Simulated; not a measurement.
# K_Cd in CdS (P6_3mc): charge-transition levels and formation energies, part 2 of 2

Charge states of K_Cd in CdS (P6_3mc), set against the band edges. Model: a cell of 72 host atoms with 1 Cd taken out and 1 K put in.

Place-levels on r2SCAN runs: charge-transition levels and formation energies with image-charge correction and potential alignment at the atomic sites; PAW set soft_1.

So far. Step 3 (place-levels, r2SCAN): Under r2SCAN the gap is 1.63 eV, (+1/0) 0.00 (with band filling), (0/−1) 0.19 eV.

### Step 3. place-levels, r2SCAN (continued)

Limit set by the element alone; other compounds of these elements are not counted. Chemical potentials from the elements' reference states: Cd 0.00 eV, S -1.62 eV, K 0.00 eV. Formation energies (Cd-rich), with the Fermi level at the valence top and at the conduction bottom (gap 1.63 eV):

```tsv
charge	at valence top (eV)	at conduction bottom (eV)	correction included (eV)
+1	1.31	2.94	-0.16
0	1.31	1.31	0.00
−1	1.50	-0.13	0.23
```

| Fermi level (eV) | lowest formation energy (eV) |
| --- | --- |
| 0.00 | 1.31 |
| 0.15 | 1.31 |
| 0.30 | 1.20 |
| 0.44 | 1.05 |
| 0.59 | 0.91 |
| 0.74 | 0.76 |
| 0.89 | 0.61 |
| 1.04 | 0.46 |
| 1.18 | 0.31 |
| 1.33 | 0.17 |
| 1.48 | 0.02 |
| 1.63 | -0.13 |

Limit set by the element alone; other compounds of these elements are not counted. Chemical potentials from the elements' reference states: S 0.00 eV, Cd -1.62 eV, K 0.00 eV. Formation energy by charge state (S-rich; gap 1.63 eV):

```tsv
charge	at valence top (eV)	at conduction bottom (eV)	correction included (eV)
+1	-0.31	1.32	-0.16
0	-0.31	-0.31	0.00
−1	-0.12	-1.75	0.23
```

Fermi level (eV), lowest formation energy (eV) and a bar from the least value:
```
     0.00      -0.31 ##############################
     0.15      -0.31 ##############################
     0.30      -0.41 ############################
     0.44      -0.56 #########################
     0.59      -0.71 ######################
     0.74      -0.86 ###################
     0.89      -1.01 ###############
     1.04      -1.16 ############
     1.18      -1.30 #########
     1.33      -1.45 ######
     1.48      -1.60 ###
     1.63      -1.75
```

### Step 4. Levels against the band edges, PBEsol

PBEsol on the same structure is run to see how far the result rests on the functional, though not on the errors that semilocal functionals share; the sampling changes too, to one point at (¼, ¼, ¼), so differences hold both changes.

Input file qm1.pbesol/input.yaml:

```yaml
crystal:
  checkpoint: "../qm1.relax.run"
  host: checkpoint
total_charge: -1
basis:
  ecutwfc: 420
  xc_grid: 2
hamiltonian:
  xc: pbesol
  pseudopotentials: { kind: paw, paw: { folder: soft_1 }, xc_functional: pbe }
kpoints:
  mp_grid: { grid: [1, 1, 1], shift: [0.25, 0.25, 0.25] }
scf:
  occupations: { method: fermi_dirac, width: 0.01 }
  max_iter: 60
output:
  forces: true
  eigenvalues: true
  charged_corrections:
    epsilon: [6.29, 6.29, 6.38]
    static_epsilon: [9.82, 9.82, 10.49]
    defect_position: [0.444444, 0.555556, 0.500053]
  eigenstates: { localisation: true }
  populations: true
  band_densities: [{ bands: [v1, v1] }, { bands: [c1, c1] }]
  write_density: true
  write_potential: true
  volumetric_format: npy
checkpoint:
  write: "../qm1.pbesol.run"
  compress: false
  write_wavefunctions: false
  write_every: 100000
```

Wall time 5.1 s (1 × NVIDIA H100 80GB HBM3 with 10 threads of AMD EPYC 7R13 (Zen 3), shared host); peak memory 1.8 GiB.

Input file levels.pbesol.yaml:

```yaml
host:
  run: host.pbesol.run
states: [qm1.pbesol.run, q0_M1.pbesol.run, qp1.pbesol.run, qp1_M2.pbesol.run]
geometry_from:
  qm1.pbesol.run: qm1.relax.run
  q0_M1.pbesol.run: q0_M1.relax.run
  qp1.pbesol.run: qp1.relax_smeared.run
  qp1_M2.pbesol.run: qp1_M2.relax.run
  host.pbesol.run: host.relax.run
chemical_potentials:
  Cd:
    energy: -8184.132561
    dataset: "<sha256 of the dataset>"
  K:
    energy: -1516.030681
    dataset: <sha256 of the dataset>
```

Started as:

```bash
$ dft place-levels levels.pbesol.yaml -- --threads 10 --pin off --max-ram 37683MiB
```

Numbers of over 12 decimals in the logs are rounded to 6 here.

The log of the run:

```text
(+1/0) 0.011 eV beneath the valence edge (-0.243 eV without the band-filling correction), in the valence band
(0/-1) 0.149 eV above the valence edge, 0.887 eV under the conduction edge
formation energy of charge +1: +1.040 eV with the Fermi level at the valence edge
formation energy of charge 0: +1.028 eV with the Fermi level at the valence edge
formation energy of charge -1: +1.177 eV with the Fermi level at the valence edge
  edges by pbesol, gap 1.036 eV; the host is sampled to repeats of 18.42 Å
[... the lines on each state left out ...]
```

Elapsed: 0.22 s, on 10 threads.

Under PBEsol the gap is 1.04 eV, (+1/0) -0.01 (outside the gap) (with band filling), (0/−1) 0.15 eV; the stage before (r2SCAN, at other k-points) gave a gap of 1.63 eV and levels within 0.04 eV of these.

### Step 5. Side by side

Levels between neighbouring charges, in eV above each run's own valence top:

```tsv
	gap (eV)	(+1/0)	(0/−1)	GPU time a state at this stage (restarts are quicker than cold starts)
r2SCAN, 2×2×2 shifted mesh	1.63	0.00	0.19	24 s
PBEsol on r2SCAN structures, (¼, ¼, ¼)	1.04	-0.01	0.15	8 s
```

### Step 6. Results

- gap of the host: 1.63 eV (r2SCAN)
- level (plus 1/0): 0.00 eV above the valence top (-0.16 eV above the valence top without the band-filling term)
- level (0/minus 1): 0.19 eV above the valence top
- lowest of the charges placed, just above the valence top (0.02 eV): 0
- lowest of the charges placed, just below the conduction bottom (0.02 eV): −1
- lowest formation energy at mid-gap of the charges run, Cd-rich: 0.68 eV
- lowest formation energy at mid-gap of the charges run, S-rich: -0.93 eV

**Reading.** Of the charges placed (−1, 0 and +1), the lowest changes at 0.19 eV (0/−1) above the valence top, in a gap of 1.63 eV. (0/−1) lies nearer to a band edge than the share of the finite-size correction in it (0.23 eV), and that correction holds for a localised charge alone. Charges below −1 were not placed, so these runs say nothing of levels that involve them. States placed: +1 at 2 μB and 0 μB; 0 at 1 μB; −1 at 0 μB. Other spin states or structures, where not listed, weren't placed. The program finds carriers beyond a band edge of the host and adds a band-filling term at charge +1 (-0.16 eV); steps to such a charge show no bound level, and a defect level inside a band would be read the same way. K is taken at its element; compounds, which aren't counted here, bound the chemical potentials and would shift these formation energies. The lowest formation energy (S-rich) is negative across the gap, so the defect would form by itself: these chemical potentials lie beyond what competing compounds allow, or the host is unstable against it. The program doubts the alignment of potentials for at least one state, a sign that the cell is small. Limits: r2SCAN makes the gap too small and tends to spread out bound carriers; spin–orbit coupling, which can matter with heavy atoms, is left out; force components of up to 0.11 eV/Å remain in a run at the final settings.

[Logs are printed without paths, hosts, clocks, repeated set-up lines and the standing remarks that a program may print on its own settings, such as how far it seeks lower states.]

[Hosts, paths, dates, database ids (printed as entryN), source tags and the programs' standing remarks are cut or masked in the printed files.]

[Where a table of states has a column of steps, it counts the stored structures, which are thinned; the runs took as many ionic steps or more.]

[A defect's name tells the site on which it was built; relaxed atoms can leave that site.]

[For some hosts the program warned that the k-mesh of the response run may be too coarse for force constants and the static dielectric constant; such warnings are not shown here.]
